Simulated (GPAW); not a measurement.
## Br K ELNES/XANES of CsBr (Pm-3m) from DFT

Aim: the near-edge shape at the Br K edge of CsBr (Pm-3m), and what the core hole does to it.

Calculated with GPAW 26.7.0; X-ray absorption from dipole matrix elements to empty bands, plane-wave PAW LDA.

The database entry behind the starting cell differs from later determinations by our own check (0.1 to 0.3 % short, probably kX units), so it need not match the best structure at ambient conditions.

## 1. Set-up

Symmetry: Pm-3m, No. 221, cubic system. Conventional cell: a = 4.286 Å, b = 4.286 Å, c = 4.286 Å, α = 90.00°, β = 90.00°, γ = 90.00°. Cs has 8 Br at 3.71 Å nearest. Nearest to Br lie 8 Cs at 3.71 Å. Farther neighbours and most contacts between anions are not listed.

Coordinates:

```cif
data_structure
_symmetry_space_group_name_H-M 'P 1'
_symmetry_Int_Tables_number 1
_cell_length_a 4.2860
_cell_length_b 4.2860
_cell_length_c 4.2860
_cell_angle_alpha 90.000
_cell_angle_beta 90.000
_cell_angle_gamma 90.000
_cell_volume 78.73
loop_
_atom_site_label
_atom_site_type_symbol
_atom_site_fract_x
_atom_site_fract_y
_atom_site_fract_z
_atom_site_occupancy
Cs1 Cs 0.00000 0.00000 0.00000 1
Br2 Br 0.50000 0.50000 0.50000 1
```

## 2. Ground state of the crystal

A plain self-consistent run shows whether there is a gap, which decides the set-up of the core-hole run.

Contents of scf.py:

```python
import numpy as np
from ase import Atoms
from ase.parallel import parprint, paropen
from gpaw import GPAW, PW, FermiDirac, Mixer, MixerDif, setup_paths
from gpaw.test import gen
setup_paths.insert(0, '.')
gen('Br', name='nch1s', xcname='LDA', corehole=(1, 0, 0), write_xml=True)
from gpaw.mpi import world
world.barrier()

atoms = Atoms('CsBr',
    cell=[[4.286, 0, 0],
     [0, 4.286, 0],
     [0, 0, 4.286]],
    scaled_positions=[[0, 0, 0],
     [0.5, 0.5, 0.5]],
    pbc=True)
atoms.calc = calc = GPAW(legacy_gpaw=True, mode=PW(430), xc='LDA', setups={1: 'nch1s'},
    kpts={'size': (6, 6, 6), 'gamma': True}, occupations=FermiDirac(0.05),
    charge=0, mixer=Mixer(0.1, 5, 50), maxiter=150,
    convergence={'density': 0.0001}, txt='scf.txt')
energy = atoms.get_potential_energy() + calc.get_reference_energy()
ef = calc.get_fermi_level()
out = dict(energy=energy, fermi=ef, forces=atoms.get_forces().tolist())
parprint(f'all-electron energy {energy:.4f} eV, Fermi level {ef:.4f} eV')
ev = np.array([[calc.get_eigenvalues(k, s) for k in range(len(calc.get_ibz_k_points()))] for s in range(calc.get_number_of_spins())])
out['homo'], out['lumo'], out['counts'] = ev[ev < ef].max(), ev[ev > ef].min(), sorted(set((ev < ef).sum((0, 2)).tolist()))
out['filled'] = (ev[:, 0] < ef).sum(1).tolist()
import json
with paropen('out.json', 'w') as f:
    json.dump(out, f)
```

The run is started by

```bash
OMP_NUM_THREADS=1 mpirun -n 4 gpaw python scf.py
```

Numbers of over 12 decimals in the logs are rounded to 6 here.

Log:

```text
Input parameters:
  convergence: {density: 0.0001}
  kpts: {gamma: True,
         size: (6, 6, 6)}
  maxiter: 150
  mixer: {backend: pulay,
          beta: 0.1,
          method: separate,
          nmaxold: 5,
          weight: 50}
  mode: {ecut: 430.0,
         name: pw}
  occupations: {fixmagmom: False,
                name: fermi-dirac,
                width: 0.05}
  setups: {1: nch1s}

Initialize ...

[... PAW data sets ...]

Reference energy: -282446.809646  # eV

Spin-paired calculation

[... convergence settings ...]
Symmetries present (total): 48
  [... symmetry matrices ...]

216 k-points: 6 x 6 x 6 Monkhorst-Pack grid + [1/12,1/12,1/12]
20 k-points in the irreducible part of the Brillouin zone
       k-points in crystal coordinates                weights
   0:     0.00000000    0.00000000    0.00000000          1/216
   1:     0.16666667    0.00000000    0.00000000          6/216
   2:     0.16666667    0.16666667    0.00000000         12/216
   3:     0.16666667    0.16666667    0.16666667          8/216
   4:     0.33333333    0.00000000    0.00000000          6/216
   5:     0.33333333    0.16666667    0.00000000         24/216
   6:     0.33333333    0.16666667    0.16666667         24/216
   7:     0.33333333    0.33333333    0.00000000         12/216
   8:     0.33333333    0.33333333    0.16666667         24/216
   9:     0.33333333    0.33333333    0.33333333          8/216
          ...
  19:     0.50000000    0.50000000    0.50000000          1/216

Wave functions: Plane wave expansion
  Cutoff energy: 430.000 eV
  Number of coefficients (min, max): 1568, 1628
  Pulay-stress correction: 0.000000 eV/Ang^3 (de/decut=0.000000)
  Using FFTW library
  Wavefunction extrapolation:
    Improved wavefunction reuse through dual PAW basis

Occupation numbers: Fermi-Dirac:
  width: 0.0500  # eV

Eigensolver
   Davidson(niter=2)

Densities:
  Coarse grid: 21*21*21 grid
  Fine grid: 42*42*42 grid
  Total Charge: 0.000000

Density mixing:
  Method: separate
  Backend: pulay
  Linear mixing parameter: 0.1
  old densities: 5
  Width of damping distribution: 1.1
  Damping of long wavelength oscillations: 50

[... Hamiltonian set-up ...]
Number of atoms: 2
Number of atomic orbitals: 9
Number of bands in calculation: 9
Number of valence electrons: 16
Bands to converge: occupied

... initialized

Initializing position-dependent things.

Density initialized from atomic densities
Creating initial wave functions:
  9 bands from LCAO basis set

Positions:
   0 Cs     0.000000    0.000000    0.000000    ( 0.0000,  0.0000,  0.0000)
   1 Br     2.143000    2.143000    2.143000    ( 0.0000,  0.0000,  0.0000)

Unit cell:
           periodic     x           y           z      points  spacing
  1. axis:    yes    4.286000    0.000000    0.000000    21     0.2041
  2. axis:    yes    0.000000    4.286000    0.000000    21     0.2041
  3. axis:    yes    0.000000    0.000000    4.286000    21     0.2041

  Lengths:   4.286000   4.286000   4.286000
  Angles:   90.000000  90.000000  90.000000

Effective grid spacing dv^(1/3) = 0.2041

iter:   1    -7.060153
iter:   2    -6.946818   -2.30  -1.23
iter:   3    -6.743903   -1.91  -1.31
iter:   4    -6.731786   -2.81  -1.61
iter:   5    -6.727362   -3.18  -1.76
iter:   6    -6.725719c  -4.47  -2.27
iter:   7    -6.725802c  -3.37  -2.35
iter:   8    -6.724393c  -3.92  -2.33
iter:   9    -6.724294c  -4.91  -2.94
iter:  10    -6.724289c  -5.51  -2.93
iter:  11    -6.724285c  -6.42  -3.70
iter:  12    -6.724285c  -7.96c -4.44c

Converged after 12 iterations.

Dipole moment: (-0.000000, 0.000000, -0.000000) |e|*Ang

Energy contributions relative to reference atoms: (reference = -282446.809646)

Kinetic:         +5.073814
Potential:       -4.811188
External:        +0.000000
XC:              -6.900095
Entropy (-ST):   -0.000000
Local:           -0.086816
SIC:             +0.000000
--------------------------
Free energy:     -6.724285
Extrapolated:    -6.724285

Showing only first 2 kpts
 Kpt  Band  Eigenvalues  Occupancy
  0     6      1.97056    2.00000
  0     7      1.97056    2.00000
  0     8      6.10650    0.00000

  1     6      1.91720    2.00000
  1     7      1.91720    2.00000
  1     8      6.78746    0.00000

Fermi level: 3.64605

Gap: 4.136 eV
Transition (v -> c):
  (s=0, k=0, n=7, [0.00, 0.00, 0.00]) -> (s=0, k=0, n=8, [0.00, 0.00, 0.00])
No difference between direct/indirect transitions

Forces in eV/Ang:
  0 Cs    0.00000    0.00000    0.00000
  1 Br    0.00000    0.00000    0.00000
Scalar-relativistic atomic LDA calculation for Br (Bromine, Z=35)
Core hole in 1s state (1s occupation: 2.0)
600 radial gridpoints.
|------------------------------------------------|
|------------------------------------------------|
[... the atom generator's iteration count ...]

Energy contributions:
-------------------------
Kinetic:    +2656.436810
XC:           -88.730960
Potential:  -5170.018878
-------------------------
Total:      -2602.313029

state      eigenvalue         ekin         rmax
-----------------------------------------------
1s^2.0 :  -488.260261   622.796606        0.028
2s^2.0 :   -63.564349   121.903013        0.160
2p^6.0 :   -56.150402   118.652045        0.127
3s^2.0 :    -8.711896    29.180009        0.485
3p^6.0 :    -6.365813    26.544782        0.481
3d^10.0:    -2.462203    21.474651        0.430
4s^2.0 :    -0.746223     4.366901        1.412
4p^5.0 :    -0.294109     2.803255        1.660
-----------------------------------------------
(units: Bohr and Hartree)

Generating PAW setup
Kinetic energy of the core from tauc = 2668.393520
Cutoffs:
rc(s)=2.100
rc(p)=2.100
rc(d)=2.100
rc(vbar)=1.890
rc(comp)=2.100
rc(nct)=2.100

Kinetic energy of the core states: 2633.686733
Charge: 0.0
Core electrons: 28.0
Valence electrons: 7.0
Pseudo-core charge: 0.342802
Shape function alpha=2.268
Pseudo-electron charge 7.950439
state    eigenvalue         norm
--------------------------------
4s(2) :    -0.746223     1.280310
*s    :     0.253777
4p(5) :    -0.294109     1.009404
*p    :     0.705891
*d    :     0.000000
--------------------------------

Diagonalizing with gridspacing h=0.050

state   all-electron     PAW
-------------------------------
4s:      -0.746223    -0.746605
4p:      -0.294109    -0.294500
*d:                    0.043415
*f:                    0.075014
-------------------------------
all-electron energy -282453.5339 eV, Fermi level 3.6461 eV
```

Run time: 3.3 s. Hardware: 4 MPI ranks of Arm Neoverse V2, shared host; peak memory 0.16 GiB; 13 s of CPU time.

The mesh shows a gap of 4.14 eV, so the hole is first treated in a charged cell, without the excited electron.

## 3. Spectrum without a core hole, Br atom 2

Without a hole the spectrum is the empty density of states of the right symmetry on the absorber, weighted by matrix elements. It needs only the small cell and serves as the baseline. The data set with a hole of occupation 0 only carries the core orbital.

The absorber has 8 Cs at 3.71 Å (cubic, site symmetry m-3m).

Contents of xas.py:

```python
import numpy as np
from ase import Atoms
from ase.parallel import parprint, paropen
from gpaw import GPAW, PW, FermiDirac, Mixer, MixerDif, setup_paths
from gpaw.test import gen
setup_paths.insert(0, '.')
gen('Br', name='nch1s', xcname='LDA', corehole=(1, 0, 0), write_xml=True)
from gpaw.mpi import world
world.barrier()

atoms = Atoms('CsBr',
    cell=[[4.286, 0, 0],
     [0, 4.286, 0],
     [0, 0, 4.286]],
    scaled_positions=[[0, 0, 0],
     [0.5, 0.5, 0.5]],
    pbc=True)
atoms.calc = calc = GPAW(legacy_gpaw=True, mode=PW(430), xc='LDA', setups={1: 'nch1s'},
    kpts={'size': (6, 6, 6), 'gamma': True}, occupations=FermiDirac(0.02),
    charge=0, mixer=Mixer(0.1, 5, 50), maxiter=150,
    convergence={'density': 0.0001}, txt='scf.txt')
energy = atoms.get_potential_energy() + calc.get_reference_energy()
ef = calc.get_fermi_level()
out = dict(energy=energy, fermi=ef, forces=atoms.get_forces().tolist())
parprint(f'all-electron energy {energy:.4f} eV, Fermi level {ef:.4f} eV')
ev = np.array([[calc.get_eigenvalues(k, s) for k in range(len(calc.get_ibz_k_points()))] for s in range(calc.get_number_of_spins())])
out['homo'], out['lumo'], out['counts'] = ev[ev < ef].max(), ev[ev > ef].min(), sorted(set((ev < ef).sum((0, 2)).tolist()))
out['filled'] = (ev[:, 0] < ef).sum(1).tolist()

from ase.units import Ha
from gpaw.xas import dipole_matrix_elements
nb = int(calc.get_number_of_electrons() / 2) + 50
top, nb = nb, nb + 8 + nb // 12
nscf = calc.fixed_density(kpts={'size': (5, 5, 5), 'gamma': True}, nbands=nb,
    convergence={'bands': top, 'eigenstates': 1e-5}, maxiter=60, txt='nscf.txt')
cell = atoms.cell.array
ops = [cell.T @ U.T @ np.linalg.inv(cell.T) for U in nscf.wfs.kd.symmetry.op_scc]
filled = [8]  # bands filled in the ground state, by spin
E = np.arange(-25, 34, 0.1)
fwhm = np.interp(E, [4, 25], [2.52, 3.5])
Y, X, zero, highest = 0, 0, 1e9, 1e9
for spin in range(nscf.get_number_of_spins()):
    wfs = nscf.wfs
    A = dipole_matrix_elements(wfs.setups[1])
    eps = np.zeros((wfs.kd.nibzkpts, nb))
    d = np.zeros((3, A.shape[1], wfs.kd.nibzkpts, nb), complex)
    for kpt in wfs.kpt_u:
        if kpt.s == spin and 1 in kpt.P_ani:
            eps[kpt.k] = kpt.eps_n * Ha
            d[:, :, kpt.k] = (kpt.weight * wfs.nspins / 2) ** 0.5 * np.inner(A, kpt.P_ani[1])
    world.sum(eps)
    world.sum(d)
    T = np.einsum('amkn,bmkn->abkn', d, d.conj()).real
    T = sum(np.einsum('ai,ijkn,bj->abkn', R, T, R) for R in ops) / len(ops)
    empty = np.ones_like(eps, bool) & (np.arange(nb) >= filled[spin])
    zero, highest = min(zero, eps[empty].min()), min(highest, eps[:, top - 1].min())
    lines = [(eps, T, empty)] if spin == 0 else lines + [(eps, T, empty)]
for eps, T, empty in lines:
    f = np.einsum('aakn->akn', T).reshape(3, -1)
    x = eps.ravel() - zero
    w = np.interp(x, E, fwhm) / 2.35482
    g = np.exp(-0.5 * ((E[:, None] - x) / w) ** 2) / (w * (2 * np.pi) ** 0.5)
    Y = Y + (f * empty.ravel()) @ g.T
    X = X + (f * ~empty.ravel()) @ g.T
out.update(E=E.round(2).tolist(), xas=Y.tolist(), xes=X.tolist(), zero=zero, valid=highest - zero, nk=len(eps), nb=nb)
for i in range(0, len(E), 10):
    parprint(f'{E[i]:7.2f}', *(f'{v:10.3e}' for v in Y[:, i]))
import json
with paropen('out.json', 'w') as f:
    json.dump(out, f)
```

The run is started by

```bash
OMP_NUM_THREADS=1 mpirun -n 4 gpaw python xas.py
```

Log:

```text
Input parameters:
  convergence: {density: 0.0001}
  kpts: {gamma: True,
         size: (6, 6, 6)}
  maxiter: 150
  mixer: {backend: pulay,
          beta: 0.1,
          method: separate,
          nmaxold: 5,
          weight: 50}
  mode: {ecut: 430.0,
         name: pw}
  occupations: {fixmagmom: False,
                name: fermi-dirac,
                width: 0.02}
  setups: {1: nch1s}

Initialize ...

[...]
*p    :     0.705891
*d    :     0.000000
--------------------------------

Diagonalizing with gridspacing h=0.050

state   all-electron     PAW
-------------------------------
4s:      -0.746223    -0.746605
4p:      -0.294109    -0.294500
*d:                    0.043415
*f:                    0.075014
-------------------------------
all-electron energy -282453.5339 eV, Fermi level 3.6461 eV
[...]
32.00  8.158e-08  8.158e-08  8.158e-08
  33.00  6.666e-08  6.666e-08  6.666e-08
[key lines of the parts left out:]
Converged after 12 iterations.
Dipole moment: (-0.000000, 0.000000, -0.000000) |e|*Ang
Free energy:     -6.724285
Fermi level: 3.64605
```

It took 7 s on 4 MPI ranks; peak memory 0.18 GiB; 28 s of CPU time.

The Br K spectrum, Br atom 2, no core hole (energy from the lowest empty level; intensity scaled to a mean of 1 over the first 20 eV):

| E (eV) | intensity |
| --- | --- |
| -2.0 | 0.00 |
| -1.4 | 0.01 |
| -0.8 | 0.03 |
| -0.2 | 0.09 |
| 0.4 | 0.21 |
| 1.0 | 0.41 |
| 1.6 | 0.68 |
| 2.2 | 1.01 |
| 2.8 | 1.37 |
| 3.4 | 1.70 |
| 4.0 | 1.87 |
| 4.6 | 1.79 |
| 5.2 | 1.49 |
| 5.8 | 1.11 |
| 6.4 | 0.84 |
| 7.0 | 0.77 |
| 7.6 | 0.81 |
| 8.2 | 0.85 |
| 8.8 | 0.84 |
| 9.4 | 0.80 |
| 10.0 | 0.78 |
| 10.6 | 0.81 |
| 11.2 | 0.84 |
| 11.8 | 0.88 |
| 12.4 | 0.91 |
| 13.0 | 0.93 |
| 13.6 | 0.95 |
| 14.2 | 0.96 |
| 14.8 | 0.98 |
| 15.4 | 1.04 |
| 16.0 | 1.11 |
| 16.6 | 1.17 |
| 17.2 | 1.16 |
| 17.8 | 1.10 |
| 18.4 | 1.02 |
| 19.0 | 0.94 |
| 19.6 | 0.87 |
| 20.2 | 0.83 |
| 20.8 | 0.81 |
| 21.4 | 0.84 |
| 22.0 | 0.91 |
| 22.6 | 1.00 |
| 23.2 | 1.07 |
| 23.8 | 1.12 |
| 24.4 | 1.12 |
| 25.0 | 1.08 |
| 25.6 | 1.04 |
| 26.2 | 1.00 |
| 26.8 | 0.99 |
| 27.4 | 1.00 |
| 28.0 | 1.05 |
| 28.6 | 1.11 |
| 29.2 | 1.18 |
| 29.8 | 1.23 |
| 30.4 | 1.24 |

Main maxima below 30 eV (height): 4.2 eV (1.88), 8.4 eV (0.85), 16.8 eV (1.17) and 24.2 eV (1.12). A K edge sees empty p states on the absorber.

The same matrix elements for filled bands give the Br K emission of Br atom 2 (ground-state approximation; energy from the lowest empty level, largest value 1):

| E (eV) | emission |
| --- | --- |
| -24.00 | 0.00 |
| -23.25 | 0.00 |
| -22.50 | 0.00 |
| -21.75 | 0.00 |
| -21.00 | 0.00 |
| -20.25 | 0.00 |
| -19.50 | 0.00 |
| -18.75 | 0.00 |
| -18.00 | 0.00 |
| -17.25 | 0.00 |
| -16.50 | 0.00 |
| -15.75 | 0.00 |
| -15.00 | 0.00 |
| -14.25 | 0.00 |
| -13.50 | 0.00 |
| -12.75 | 0.00 |
| -12.00 | 0.00 |
| -11.25 | 0.01 |
| -10.50 | 0.01 |
| -9.75 | 0.00 |
| -9.00 | 0.00 |
| -8.25 | 0.01 |
| -7.50 | 0.04 |
| -6.75 | 0.18 |
| -6.00 | 0.49 |
| -5.25 | 0.87 |
| -4.50 | 0.99 |
| -3.75 | 0.72 |
| -3.00 | 0.34 |
| -2.25 | 0.10 |
| -1.50 | 0.02 |
| -0.75 | 0.00 |
| 0.00 | 0.00 |
| 0.75 | 0.00 |
| 1.50 | 0.00 |
| 2.25 | 0.00 |
| 3.00 | 0.00 |

Emission maxima: -4.6 eV (1.00).

## 4. Reference energy of the supercell

The photon energy needs a difference of total energies, so the cell and mesh of the coming hole run are first run without a hole.

Edit scf.py of step 2 so:

```diff
@@ -10,11 +10,17 @@
 
-atoms = Atoms('CsBr',
-    cell=[[4.286, 0, 0],
-     [0, 4.286, 0],
-     [0, 0, 4.286]],
+atoms = Atoms('Cs4Br4',
+    cell=[[4.286, 4.286, 4.286],
+     [-4.286, 4.286, -4.286],
+     [-4.286, -4.286, 4.286]],
     scaled_positions=[[0, 0, 0],
-     [0.5, 0.5, 0.5]],
+     [0, 0.5, 0.5],
+     [0.5, 0, 0.5],
+     [0.5, 0.5, 0],
+     [0.5, 0, 0],
+     [0.5, 0.5, 0.5],
+     [0, 0, 0.5],
+     [0, 0.5, 0]],
     pbc=True)
-atoms.calc = calc = GPAW(legacy_gpaw=True, mode=PW(430), xc='LDA', setups={1: 'nch1s'},
-    kpts={'size': (6, 6, 6), 'gamma': True}, occupations=FermiDirac(0.05),
+atoms.calc = calc = GPAW(legacy_gpaw=True, mode=PW(430), xc='LDA', setups={4: 'nch1s'},
+    kpts={'size': (3, 3, 3), 'gamma': True}, occupations=FermiDirac(0.02),
     charge=0, mixer=Mixer(0.1, 5, 50), maxiter=150,
```

The run is started by

```bash
OMP_NUM_THREADS=1 mpirun -n 4 gpaw python scf.py
```

Log:

```text
Input parameters:
  convergence: {density: 0.0001}
  kpts: {gamma: True,
         size: (3, 3, 3)}
  maxiter: 150
  mixer: {backend: pulay,
          beta: 0.1,
          method: separate,
          nmaxold: 5,
          weight: 50}
  mode: {ecut: 430.0,
         name: pw}
  occupations: {fixmagmom: False,
                name: fermi-dirac,
                width: 0.02}
  setups: {4: nch1s}

Initialize ...

[...]
4s(2) :    -0.746223     1.280310
*s    :     0.253777
4p(5) :    -0.294109     1.009404
*p    :     0.705891
*d    :     0.000000
--------------------------------

Diagonalizing with gridspacing h=0.050

state   all-electron     PAW
-------------------------------
4s:      -0.746223    -0.746605
4p:      -0.294109    -0.294500
*d:                    0.043415
*f:                    0.075014
-------------------------------
all-electron energy -1129814.1330 eV, Fermi level 3.6460 eV
[key lines of the parts left out:]
Converged after 12 iterations.
Dipole moment: (-0.000000, -0.000000, -0.000000) |e|*Ang
Free energy:    -26.894399
Fermi level: 3.64605
```

It took 8.4 s on 4 MPI ranks; peak memory 0.21 GiB.

Reference energy: -1129814.133 eV with the cores included.

(Continued in part 2 of 3.)

[Banner, clock and machine lines of the logs are left out without a mark of their own.]

[Logs are printed without paths, hosts, clocks, repeated set-up lines and the standing remarks that a program may print on its own settings, such as how far it seeks lower states.]

[Hosts, paths, dates, database ids (printed as entryN), source tags and the programs' standing remarks are cut or masked in the printed files.]

[Lists of maxima count a maximum above −3 eV only where it reaches 4 % of the highest in the window and stands out from its surroundings by 2 % of it (1.5 % where it reaches 55 %); shoulders and weaker maxima are passed over, and of the rest the first, up to two pre-edge ones and the few strongest are named.]
